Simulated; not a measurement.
# Charge state 0 of Lu_Li in LiCl (Fm-3m)

Aim: the structure, spin and electronic states of Lu_Li in LiCl (Fm-3m) with charge 0. The model is a cell of 32 host atoms with 1 Li taken out and 1 Lu put in.

Calculated with an electronic-structure code; plane-wave PAW DFT, LDA; relaxation and single points of a defect supercell.

## Step 1: Starting point

The cell holds 32 atoms: 15 Li, 1 Lu and 16 Cl. Its edges and angles: a = 8.598 Å, b = 8.598 Å, c = 8.598 Å, α = 109.5°, β = 109.5°, γ = 109.5°. It derives from LiCl (space group Fm-3m). Nearest the centre at fractional (0.250, 0.500, 0.250): Lu7 at 0.00 Å, Cl24 at 2.48 Å, Cl28 at 2.48 Å, Cl27 at 2.48 Å, Cl22 at 2.48 Å, Cl18 at 2.48 Å, Cl19 at 2.48 Å, Li2 at 3.51 Å.

Known beforehand: the electronic dielectric constant, 3.15, and the static one, 9.35, computed on the host (DFPT, PBEsol, on the LDA cell), and a cell off the functional's own equilibrium shifts the ionic part.

The cell's shortest repeat is 8.6 Å.

## Step 2: Geometry, LDA

Each atom starts 0.08 Å or so off its site in a random direction: a symmetric start keeps its symmetry, and would miss off-centre moves and Jahn–Teller distortions. Forces are taken at the zone centre alone.

A first try with fixed occupations did not converge (100 cycles in all, 4.2 s). This run has a Fermi–Dirac width of 0.01 eV.

File q0.relax_smeared/input.yaml:

```yaml
crystal:
  lattice:
    - [-4.96421265, 4.96421265, 4.96421265]
    - [4.96421265, -4.96421265, 4.96421265]
    - [4.96421265, 4.96421265, -4.96421265]
  atoms:
    - { symbol: Li, position: [0.0, 0.0, 0.0] }
    - { symbol: Li, position: [0.0, 0.25, 0.75] }
    - { symbol: Li, position: [0.0, 0.5, 0.5] }
    - { symbol: Li, position: [0.0, 0.75, 0.25] }
    - { symbol: Li, position: [0.25, 0.0, 0.75] }
    - { symbol: Li, position: [0.25, 0.25, 0.5] }
    - { symbol: Li, position: [0.25, 0.5, 0.25] }
    - { symbol: Li, position: [0.25, 0.75, 0.0] }
    - { symbol: Li, position: [0.5, 0.0, 0.5] }
    - { symbol: Li, position: [0.5, 0.25, 0.25] }
    - { symbol: Li, position: [0.5, 0.5, 0.0] }
    - { symbol: Li, position: [0.5, 0.75, 0.75] }
    - { symbol: Li, position: [0.75, 0.0, 0.25] }
    - { symbol: Li, position: [0.75, 0.25, 0.0] }
    - { symbol: Li, position: [0.75, 0.5, 0.75] }
    - { symbol: Li, position: [0.75, 0.75, 0.5] }
    - { symbol: Cl, position: [0.0, 0.0, 0.5] }
    - { symbol: Cl, position: [0.0, 0.25, 0.25] }
    - { symbol: Cl, position: [0.0, 0.5, 0.0] }
    - { symbol: Cl, position: [0.0, 0.75, 0.75] }
    - { symbol: Cl, position: [0.25, 0.0, 0.25] }
    - { symbol: Cl, position: [0.25, 0.25, 0.0] }
    - { symbol: Cl, position: [0.25, 0.5, 0.75] }
    - { symbol: Cl, position: [0.25, 0.75, 0.5] }
    - { symbol: Cl, position: [0.5, 0.0, 0.0] }
    - { symbol: Cl, position: [0.5, 0.25, 0.75] }
    - { symbol: Cl, position: [0.5, 0.5, 0.5] }
    - { symbol: Cl, position: [0.5, 0.75, 0.25] }
    - { symbol: Cl, position: [0.75, 0.0, 0.75] }
    - { symbol: Cl, position: [0.75, 0.25, 0.5] }
    - { symbol: Cl, position: [0.75, 0.5, 0.25] }
    - { symbol: Cl, position: [0.75, 0.75, 0.0] }
  supercell: [1, 1, 1]
  defects: [{ substitution: { at: 6, symbol: Lu } }]
basis:
  ecutwfc: 420
  xc_grid: 2
hamiltonian:
  xc: lda
  pseudopotentials: { kind: paw, paw: { folder: soft_1 }, xc_functional: pbe }
kpoints:
  mp_grid: { grid: [1, 1, 1] }
scf:
  occupations: { method: fermi_dirac, width: 0.01 }
  max_iter: 100
output:
  forces: true
  charged_corrections: { epsilon: 3.15, static_epsilon: 9.35 }
relax:
  f_tol: 0.03
  max_steps: 80
  random_displacement: { amplitude: 0.08, seed: 1380 }
checkpoint:
  write: "../q0.relax_smeared.run"
  compress: false
  write_wavefunctions: true
  write_every: 100000
```

Command:

```bash
> dft run input.yaml --threads 4 --pin off --max-ram 15073MiB --backend cpu --events-out ev --progress --plain --runs-dir out
```

Numbers of over 12 decimals in the logs are rounded to 6 here.

The program printed:

```text
[... repeated set-up lines and file paths are left out, and long positions are rounded to six places ...]
Engine: dft, x86_64-unknown-linux-gnu
Pseudopotentials: kind: paw
Pseudopotential: Li, paw, valence charge 3, recommended cutoff 420 eV (normal), soft_1/Li.paw
Pseudopotential: Lu, paw, valence charge 25, recommended cutoff 420 eV (normal), soft_1/Lu.paw
Pseudopotential: Cl, paw, valence charge 7, recommended cutoff 420 eV (normal), soft_1/Cl.paw
Functional definition: SPW92
  exchange = slater_x
  correlation = pw_c
Crystal: 32 atoms, lattice volume = 489.340 Å³
Basis set: ecut = 420 eV, 9597 PW (Γ), exchange–correlation on 120×120×120 points (8 copies of the dense FFT grid, shifted against one another)
Bands: 123, of which v1, the nominal top of the filled ones, is band 91 counted from 1 (90 counted from 0)
Symmetry: 1 space group operations
k-points: 1
Non-local potential: Li, projectors of the file, l = 0: 3, l = 1: 2, l = 2: 1
Non-local potential: Lu, projectors of the file, l = 0: 3, l = 1: 2, l = 2: 2, l = 3: 3
Non-local potential: Cl, projectors of the file, l = 0: 2, l = 1: 2, l = 2: 1
PAW form: soft (Blöchl's): semilocal exchange-correlation on the pseudo side does not see the compensation charge
PAW frozen core: Lu, regenerated for the run's functional, and the local potential with it (the file was generated under x = pbe(κ = 0.804, μ = 0.219515), c = pbe(β = 0.066725))
PAW frozen core: Cl, regenerated for the run's functional, and the local potential with it (the file was generated under x = pbe(κ = 0.804, μ = 0.219515), c = pbe(β = 0.066725))
PAW one-centre angular grid: Li, 110 points (default); XC on 64 Gauss nodes
PAW one-centre angular grid: Lu, 590 points (default); XC on 64 Gauss nodes
PAW one-centre angular grid: Cl, 110 points (default); XC on 64 Gauss nodes
Initial density: superposition of atomic densities (chi_scale 0.1, normalization cell, long waves kept (reshape's long-wave potential 0.24 eV rms))
Initial wavefunctions: pseudopotential atomic-orbital guess
Functional: x = slater, c = lda
SCF iter   1: F=—  HF=-34329.033477 eV  |F-HF|=—  |Δ(HF+E_count)|=         —  Δρ=1.58e-1  dr2=4.13e2  ethr=3.10e-3  ⟨swp⟩=8.0  Hψ=619  notcnv=0  defer=20
preconditioner: auto → Resta (q_TF=auto, 2.314 Å⁻¹)  ε∞=3.6  [insulator: Δε(μ)=0.062 eV  Ē_g=11.982 eV  σ=0.010 eV  W_gap=0.91  n_scr=86 (ndim 8)  ℏωp=19.1 eV  f_vac=0.000  D(μ)=16.50/eV (n_scr^D=134)  ε∞_Penn≈3.6]
SCF iter   2: F=—  HF=-34282.629476 eV  |F-HF|=—  |Δ(HF+E_count)|=    4.64e1  Δρ=2.65e-2  dr2=2.50e0  ethr=3.10e-3  ⟨swp⟩=8.0  Hψ=275  notcnv=0  defer=26
SCF iter   3: F=—  HF=-34279.513826 eV  |F-HF|=—  |Δ(HF+E_count)|=    3.12e0  Δρ=2.73e-2  dr2=3.11e0  ethr=1.37e-3  ⟨swp⟩=4.0  Hψ=306  notcnv=0  defer=26
SCF iter   4: F=—  HF=-34277.980809 eV  |F-HF|=—  |Δ(HF+E_count)|=    1.53e0  Δρ=1.35e-2  dr2=8.71e-1  ethr=1.37e-3  ⟨swp⟩=4.0  Hψ=241  notcnv=0  defer=26
SCF iter   5: F=—  HF=-34277.955266 eV  |F-HF|=—  |Δ(HF+E_count)|=   2.55e-2  Δρ=1.71e-2  dr2=1.34e0  ethr=4.79e-4  ⟨swp⟩=8.0  Hψ=228  notcnv=0  defer=26
SCF iter   6: F=—  HF=-34277.829769 eV  |F-HF|=—  |Δ(HF+E_count)|=   1.25e-1  Δρ=1.32e-2  dr2=7.84e-1  ethr=4.79e-4  ⟨swp⟩=4.0  Hψ=245  notcnv=0  defer=26
SCF iter   7: F=—  HF=-34277.800373 eV  |F-HF|=—  |Δ(HF+E_count)|=   2.94e-2  Δρ=9.62e-3  dr2=4.72e-1  ethr=4.31e-4  ⟨swp⟩=6.0  Hψ=202  notcnv=0  defer=26
SCF iter   8: F=—  HF=-34277.766618 eV  |F-HF|=—  |Δ(HF+E_count)|=   3.38e-2  Δρ=7.72e-3  dr2=2.92e-1  ethr=2.59e-4  ⟨swp⟩=2.0  Hψ=143  notcnv=0  defer=26
SCF iter   9: F=—  HF=-34277.745319 eV  |F-HF|=—  |Δ(HF+E_count)|=   2.13e-2  Δρ=6.80e-3  dr2=2.33e-1  ethr=1.60e-4  ⟨swp⟩=1.0  Hψ=97  notcnv=0  defer=26
SCF iter  10: F=—  HF=-34277.741718 eV  |F-HF|=—  |Δ(HF+E_count)|=   3.60e-3  Δρ=7.66e-3  dr2=2.92e-1  ethr=1.28e-4  ⟨swp⟩=6.0  Hψ=112  notcnv=0  defer=26
SCF iter  11: F=—  HF=-34277.734377 eV  |F-HF|=—  |Δ(HF+E_count)|=   7.34e-3  Δρ=6.33e-3  dr2=2.01e-1  ethr=1.28e-4  ⟨swp⟩=1.0  Hψ=97  notcnv=0  defer=26
SCF iter  12: F=—  HF=-34277.723321 eV  |F-HF|=—  |Δ(HF+E_count)|=   1.11e-2  Δρ=1.23e-3  dr2=7.85e-3  ethr=1.11e-4  ⟨swp⟩=1.0  Hψ=97  notcnv=0  defer=26
SCF iter  13: F=—  HF=-34277.723687 eV  |F-HF|=—  |Δ(HF+E_count)|=   3.66e-4  Δρ=9.03e-4  dr2=4.16e-3  ethr=4.31e-6  ⟨swp⟩=4.0  Hψ=138  notcnv=0  defer=26
SCF iter  14: F=—  HF=-34277.723529 eV  |F-HF|=—  |Δ(HF+E_count)|=   1.58e-4  Δρ=3.55e-4  dr2=5.78e-4  ethr=2.28e-6  ⟨swp⟩=1.0  Hψ=97  notcnv=0  defer=26
SCF iter  15: F=—  HF=-34277.723477 eV  |F-HF|=—  |Δ(HF+E_count)|=   5.22e-5  Δρ=2.24e-4  dr2=2.48e-4  ethr=3.18e-7  ⟨swp⟩=2.0  Hψ=109  notcnv=0  defer=26
SCF iter  16: F=—  HF=-34277.723466 eV  |F-HF|=—  |Δ(HF+E_count)|=   1.09e-5  Δρ=9.79e-5  dr2=4.62e-5  ethr=1.36e-7  ⟨swp⟩=2.0  Hψ=98  notcnv=0  defer=26
SCF iter  17: F=—  HF=-34277.723464 eV  |F-HF|=—  |Δ(HF+E_count)|=   1.80e-6  Δρ=7.59e-5  dr2=3.05e-5  ethr=1.24e-8  ⟨swp⟩=4.0  Hψ=389  notcnv=0
SCF iter  18: F=—  HF=-34277.723467 eV  |F-HF|=—  |Δ(HF+E_count)|=   2.87e-6  Δρ=1.22e-4  dr2=7.97e-5  ethr=1.24e-8  ⟨swp⟩=5.0  Hψ=391  notcnv=0  recentre
SCF iter  19: F=-34277.723460 eV  HF=-34277.723463 eV  |F-HF|=2.60e-6  |Δ(HF+E_count)|=   4.08e-6  Δρ=2.94e-5  dr2=4.61e-6  ethr=1.24e-8  ⟨swp⟩=4.0  Hψ=415  notcnv=0
SCF 1 converged in 19 iterations: F = -34277.723460 eV  dr2 = 4.61e-6
  greatest PAW one-centre occupation: 1.000 electrons in one spin orbital (limit 2), on the Li atom at site 5 (counted from 0), in its partial waves of l = 0
relax step   1: F+E_penalty+E_count = -34277.72346034 eV  Δ(F+E_penalty+E_count) = +0.000e0 eV  max|allowed force component| = 2.603e0 eV/Å  Δτ_max = 0.0000 Å  (19 SCF iters, dr2 threshold 2.25e-5 eV, accepted)
[... the SCF cycles and remarks between the steps are left out from here to the last step ...]
relax step   2: F+E_penalty+E_count = -34278.63001353 eV  Δ(F+E_penalty+E_count) = -9.066e-1 eV  max|allowed force component| = 4.732e-1 eV/Å  Δτ_max = 0.1941 Å  (12 SCF iters, dr2 threshold 1.00e-4 eV, accepted)
relax step   3: F+E_penalty+E_count = -34278.63305642 eV  Δ(F+E_penalty+E_count) = -3.043e-3 eV  max|allowed force component| = 5.009e-1 eV/Å  Δτ_max = 0.2000 Å  (16 SCF iters, dr2 threshold 1.40e-5 eV, accepted)
relax step   4: F+E_penalty+E_count = -34278.72098221 eV  Δ(F+E_penalty+E_count) = -8.793e-2 eV  max|allowed force component| = 4.305e-2 eV/Å  Δτ_max = 0.1146 Å  (13 SCF iters, dr2 threshold 1.57e-5 eV, accepted)
relax step   5: F+E_penalty+E_count = -34278.73167495 eV  Δ(F+E_penalty+E_count) = -1.069e-2 eV  max|allowed force component| = 6.319e-2 eV/Å  Δτ_max = 0.0345 Å  (14 SCF iters, accepted)
relax step   6: F+E_penalty+E_count = -34278.75602729 eV  Δ(F+E_penalty+E_count) = -2.435e-2 eV  max|allowed force component| = 9.310e-2 eV/Å  Δτ_max = 0.0581 Å  (15 SCF iters, accepted)
relax step   7: F+E_penalty+E_count = -34278.78264855 eV  Δ(F+E_penalty+E_count) = -2.662e-2 eV  max|allowed force component| = 2.511e-1 eV/Å  Δτ_max = 0.1845 Å  (7 SCF iters, dr2 threshold 8.67e-6 eV, accepted)
relax step   8: F+E_penalty+E_count = -34278.80196481 eV  Δ(F+E_penalty+E_count) = -1.932e-2 eV  max|allowed force component| = 1.063e-1 eV/Å  Δτ_max = 0.1143 Å  (8 SCF iters, dr2 threshold 6.31e-5 eV, accepted)
relax step   9: F+E_penalty+E_count = -34278.76984305 eV  Δ(F+E_penalty+E_count) = +3.212e-2 eV  max|allowed force component| = 1.716e-1 eV/Å  Δτ_max = 0.1042 Å  (9 SCF iters, dr2 threshold 2.02e-6 eV, rejected (line search))
relax step  10: F+E_penalty+E_count = -34278.81591609 eV  Δ(F+E_penalty+E_count) = -1.395e-2 eV  max|allowed force component| = 5.498e-2 eV/Å  Δτ_max = 0.0521 Å  (9 SCF iters, accepted)
SCF iter   1: F=—  HF=-34278.817036 eV  |F-HF|=—  |Δ(HF+E_count)|=         —  Δρ=5.65e-4  dr2=1.72e-3  ethr=1.30e-5  ⟨swp⟩=6.0  Hψ=342  notcnv=0  defer=25
SCF iter   2: F=—  HF=-34278.816850 eV  |F-HF|=—  |Δ(HF+E_count)|=   1.85e-4  Δρ=2.82e-4  dr2=3.00e-4  ethr=9.46e-7  ⟨swp⟩=3.0  Hψ=146  notcnv=0  defer=25
SCF iter   3: F=—  HF=-34278.816890 eV  |F-HF|=—  |Δ(HF+E_count)|=   3.99e-5  Δρ=1.67e-4  dr2=1.75e-4  ethr=1.65e-7  ⟨swp⟩=2.0  Hψ=189  notcnv=0  defer=25
SCF iter   4: F=—  HF=-34278.816856 eV  |F-HF|=—  |Δ(HF+E_count)|=   3.43e-5  Δρ=6.42e-5  dr2=2.48e-5  ethr=9.61e-8  ⟨swp⟩=2.0  Hψ=189  notcnv=0  defer=25
SCF iter   5: F=—  HF=-34278.817433 eV  |F-HF|=—  |Δ(HF+E_count)|=   5.77e-4  Δρ=1.69e-5  dr2=1.70e-6  ethr=1.36e-8  ⟨swp⟩=2.0  Hψ=177  notcnv=0  defer=25
SCF iter   6: F=—  HF=-34278.817432 eV  |F-HF|=—  |Δ(HF+E_count)|=   4.46e-7  Δρ=1.11e-5  dr2=6.88e-7  ethr=9.33e-10  ⟨swp⟩=3.0  Hψ=195  notcnv=0  defer=25
SCF iter   7: F=-34278.817432 eV  HF=-34278.817432 eV  |F-HF|=5.53e-9  |Δ(HF+E_count)|=   8.10e-8  Δρ=4.33e-6  dr2=6.70e-8  ethr=5.49e-11  ⟨swp⟩=4.0  Hψ=450  notcnv=0
SCF 11 converged in 7 iterations: F = -34278.817432 eV  dr2 = 6.70e-8
relax step  11: F+E_penalty+E_count = -34278.81743211 eV  Δ(F+E_penalty+E_count) = -1.516e-3 eV  max|allowed force component| = 1.698e-2 eV/Å  Δτ_max = 0.0190 Å  (7 SCF iters, accepted)
NSCF: frozen V_eff on 1 k-points
the band table was solved once a step of the walk had ended and its energy, with any forces and stress, was formed, with the checks that follow a solve (721 applications of the Hamiltonian). They found nothing against the state; [...]
SCF converged after 7 iterations
Free energy (F): -34278.817432 eV
Harris-Foulkes:  -34278.817432 eV  (|F-HF|=5.53e-9)
Internal energy: -34278.817235 eV  (E = F + TS)
E sigma→0 (E₀):  -34278.817334 eV
Entropy (-TS):   -0.000197 eV (-0.006 meV/atom)
Fermi energy:    8.808439 eV
--- Per-component energies (eV) ---
  E_band       = -1508.261340
  E_kinetic    = 3147.675659
  E_local      = -14171.528126  (includes V_loc(G=0)·N_el)
  E_nonlocal   = 928.565857
  E_hartree    = 5471.492814
  E_xc         = -2062.196756
  E_vxc        = -2312.091076  (∫ρ·V_xc dr)
  E_paw        = -17509.108499  (= ΣΔE_a)
  E_vpaw       = -43.878609  (= ΣTr[D̂ρ^β])
  E_aug_tail   = 0.005737  (compensation charges beyond the density's cutoff)
  E_ewald      = -10089.090061
  E_core_change = 5.366140  (= ΣΔE_core)
  E_smearing   = -0.000197  (= −TS)
  E_closure    = -0.000000  (closes the sum)
  Σ components = -34278.817432   (vs F -34278.817432, Δ=0.00e0)
--- Forces (eV/Å), atoms counted from 1 ---
  atom   1  Li     0.00572783     0.00099916     0.00083878
  atom   2  Li     0.00491499    -0.00022361     0.00171340
  atom   3  Li    -0.00401534     0.00210762    -0.00141948
  atom   4  Li    -0.00597697    -0.00139071     0.00279995
  atom   5  Li     0.00010730    -0.00160425     0.00108639
  atom   6  Li    -0.00045470    -0.00008995     0.00039261
  atom   7  Lu     0.00062893    -0.00204273     0.00216537
  atom   8  Li    -0.00051052     0.00360352    -0.00341096
  atom   9  Li    -0.00622459    -0.00040565    -0.00041424
  atom  10  Li     0.00628171     0.00080309    -0.00221812
  atom  11  Li     0.00423321    -0.00291458     0.00184366
  atom  12  Li    -0.00459948     0.00081376     0.00029765
  atom  13  Li     0.00061486    -0.00101871    -0.00057984
  atom  14  Li    -0.00147140    -0.00393578    -0.00523986
  atom  15  Li    -0.00045191     0.00043177     0.00018673
  atom  16  Li     0.00142793     0.00582741     0.00406497
  atom  17  Cl    -0.00312754    -0.00133391    -0.01677263
  atom  18  Cl     0.00531192    -0.00141953     0.01371461
  atom  19  Cl    -0.00042219     0.01603934    -0.00107133
  atom  20  Cl    -0.00286976    -0.01687831     0.00154780
  atom  21  Cl    -0.00020589    -0.00069654     0.00156046
  atom  22  Cl     0.00685974    -0.00172522     0.00444298
  atom  23  Cl     0.00199800    -0.00019053    -0.00091268
  atom  24  Cl    -0.00774267     0.00339909    -0.00635724
  atom  25  Cl     0.00229842    -0.00005486     0.01617222
  atom  26  Cl     0.00331992     0.01697980     0.00141147
  atom  27  Cl    -0.00071546    -0.01359765     0.00176588
  atom  28  Cl    -0.00680445     0.00011421    -0.01616310
  atom  29  Cl     0.00113554    -0.00096157    -0.00103122
  atom  30  Cl    -0.00045855    -0.00461605     0.00511517
  atom  31  Cl     0.00035613    -0.00090092     0.00090911
  atom  32  Cl     0.00089156     0.00490996    -0.00645108
  max |Σ_I F_I| component: 5.66e-5 eV/Å
--- Band table (eV) ---
  k-point 0: bands = ["-49.0419", "-39.2205", "-39.2086", "-39.2076", [... 115 left out ...] "13.0246", "13.1584", "13.1715", "13.1884"]
--- Relaxed structure (11 steps of the walk, 10 accepted, 0 SCFs on fresh bases) ---
  F+E_penalty+E_count = -34278.81743211 eV   max|allowed force component| = 1.698e-2 eV/Å
  atoms:
    - { symbol: Li, position: [-0.007554, -0.008234, -0.004933] }
    - { symbol: Li, position: [-0.007456, 0.247479, 0.739754] }
    - { symbol: Li, position: [-0.005876, 0.496966, 0.496769] }
    - { symbol: Li, position: [-0.005894, 0.749431, 0.244857] }
    - { symbol: Li, position: [0.250183, 0.001146, 0.749060] }
    - { symbol: Li, position: [0.250128, 0.229669, 0.520659] }
    - { symbol: Lu, position: [0.250162, 0.501245, 0.248928] }
    - { symbol: Li, position: [0.250144, 0.773025, -0.022796] }
    - { symbol: Li, position: [0.507699, 0.010804, 0.502747] }
    - { symbol: Li, position: [0.506242, 0.253099, 0.253093] }
    - { symbol: Li, position: [0.506171, 0.505447, 0.001072] }
    - { symbol: Li, position: [0.507596, 0.754848, 0.758023] }
    - { symbol: Li, position: [0.750274, 0.001311, 0.248921] }
    - { symbol: Li, position: [0.787281, 0.271349, 0.018383] }
    - { symbol: Li, position: [0.750127, 0.501346, 0.748864] }
    - { symbol: Li, position: [0.712949, 0.731784, 0.478722] }
    - { symbol: Cl, position: [-0.006110, -0.008611, 0.501589] }
    - { symbol: Cl, position: [0.016380, 0.235386, 0.277383] }
    - { symbol: Cl, position: [0.016248, 0.529884, -0.016721] }
    - { symbol: Cl, position: [-0.006291, 0.753622, 0.738877] }
    - { symbol: Cl, position: [0.250103, 0.001178, 0.248918] }
    - { symbol: Cl, position: [0.246150, 0.242875, -0.009151] }
    - { symbol: Cl, position: [0.250180, 0.501274, 0.748967] }
    - { symbol: Cl, position: [0.254164, 0.759670, 0.506991] }
    - { symbol: Cl, position: [0.506577, 0.011182, -0.003602] }
    - { symbol: Cl, position: [0.506416, 0.248748, 0.758925] }
    - { symbol: Cl, position: [0.483866, 0.472508, 0.514529] }
    - { symbol: Cl, position: [0.484113, 0.767243, 0.220638] }
    - { symbol: Cl, position: [0.750155, 0.001227, 0.748874] }
    - { symbol: Cl, position: [0.750234, 0.251887, 0.498414] }
    - { symbol: Cl, position: [0.750172, 0.501232, 0.248927] }
    - { symbol: Cl, position: [0.750083, 0.750627, -0.000554] }
```

Wall time 7.9 s (4 threads of AMD EPYC 9R45, shared host); peak memory 0.61 GiB.

Step by step:

| step | energy less that of the first step (eV) | largest force component (eV/Å) |
| --- | --- | --- |
| 1 | 0.0000 | 2.6027 |
| 2 | -0.9066 | 0.4732 |
| 3 | -0.9096 | 0.5009 |
| 4 | -0.9975 | 0.0431 |
| 5 | -1.0082 | 0.0632 |
| 6 | -1.0326 | 0.0931 |
| 7 | -1.0592 | 0.2511 |
| 8 | -1.0785 | 0.1063 |
| 9 | -1.0464 | 0.1716 |
| 10 | -1.0925 | 0.0550 |
| 11 | -1.0940 | 0.0170 |

Relaxation step 9 was tried and not accepted.

The atoms that moved most (Å, from the sites as typed, ahead of the random displacement, the mean shift of all atoms taken out):

| atom | dx | dy | dz | length |
| --- | --- | --- | --- | --- |
| Cl27 | 0.016 | 0.140 | -0.301 | 0.332 |
| Cl18 | -0.018 | 0.301 | -0.140 | 0.332 |
| Cl19 | -0.015 | -0.140 | 0.300 | 0.331 |
| Cl28 | 0.019 | -0.299 | 0.140 | 0.331 |
| Li8 | 0.000 | -0.216 | 0.216 | 0.305 |
| Li6 | 0.001 | 0.215 | -0.215 | 0.304 |
| Li16 | -0.012 | -0.188 | -0.181 | 0.261 |
| Li14 | 0.012 | 0.181 | 0.187 | 0.261 |

Final coordinates:

```xyz
32
Lattice="-4.9642 4.9642 4.9642 4.9642 -4.9642 4.9642 4.9642 4.9642 -4.9642" Properties=species:S:1:pos:R:3 pbc="T T T"
Li   -0.0279   -0.0211   -0.0539
Li    4.9378    2.4067   -2.4808
Li    4.9623   -0.0301   -0.0282
Li    4.9651   -2.5341    2.4756
Li    2.4822    4.9548   -2.4708
Li    2.4831    2.6862   -0.2028
Lu    2.4822   -0.0107    2.4944
Li    2.4825   -2.7089    5.1924
Li    0.0291    4.9624    0.0782
Li   -0.0002    2.5131    2.5131
Li    0.0017    0.0089    5.0166
Li    4.9904    2.5356    2.5041
Li   -2.4823    4.9537    2.4953
Li   -2.4699    2.6525    5.1640
Li    2.4825    4.9525    2.4951
Li    2.4700    2.2830    4.7955
Cl    2.4776    2.5024   -2.5631
Cl    2.4642    0.2898   -0.1272
Cl    2.4668   -2.6328    2.7941
Cl    7.4403   -0.1044    0.0420
Cl    0.0000    2.4714    0.0117
Cl   -0.0617   -0.0292    2.4730
Cl    4.9645    2.4716    0.0123
Cl    5.0262    0.0074    2.5161
Cl   -2.4771    2.4414    2.5882
Cl    2.4884    5.0466   -0.0187
Cl    2.4978    2.6106    2.1934
Cl    2.5008   -0.3102    5.1167
Cl   -0.0003    7.4354    0.0124
Cl    0.0003    4.9481    2.5005
Cl   -0.0001    2.4715    4.9765
Cl   -0.0001   -0.0054    7.4526
```

The largest force component ends at 0.0170 eV/Å, within the tolerance of 0.03 eV/Å. The energy fell by 1.09 eV, counted from the randomly displaced start.

Neighbours of Lu7 at the end:

| atom | distance (Å) |
| --- | --- |
| Cl22 | 2.544 |
| Cl24 | 2.544 |
| Cl27 | 2.639 |
| Cl18 | 2.639 |
| Cl19 | 2.639 |
| Cl28 | 2.639 |
| Li16 | 3.249 |
| Li14 | 3.250 |

[end of part 1 of 2]

[Logs are printed without paths, hosts, clocks, repeated set-up lines and the standing remarks that a program may print on its own settings, such as how far it seeks lower states.]

[Hosts, paths, dates, database ids (printed as entryN), source tags and the programs' standing remarks are cut or masked in the printed files.]

[A defect's name tells the site on which it was built; relaxed atoms can leave that site.]

[For some hosts the program warned that the k-mesh of the response run may be too coarse for force constants and the static dielectric constant; such warnings are not shown here.]
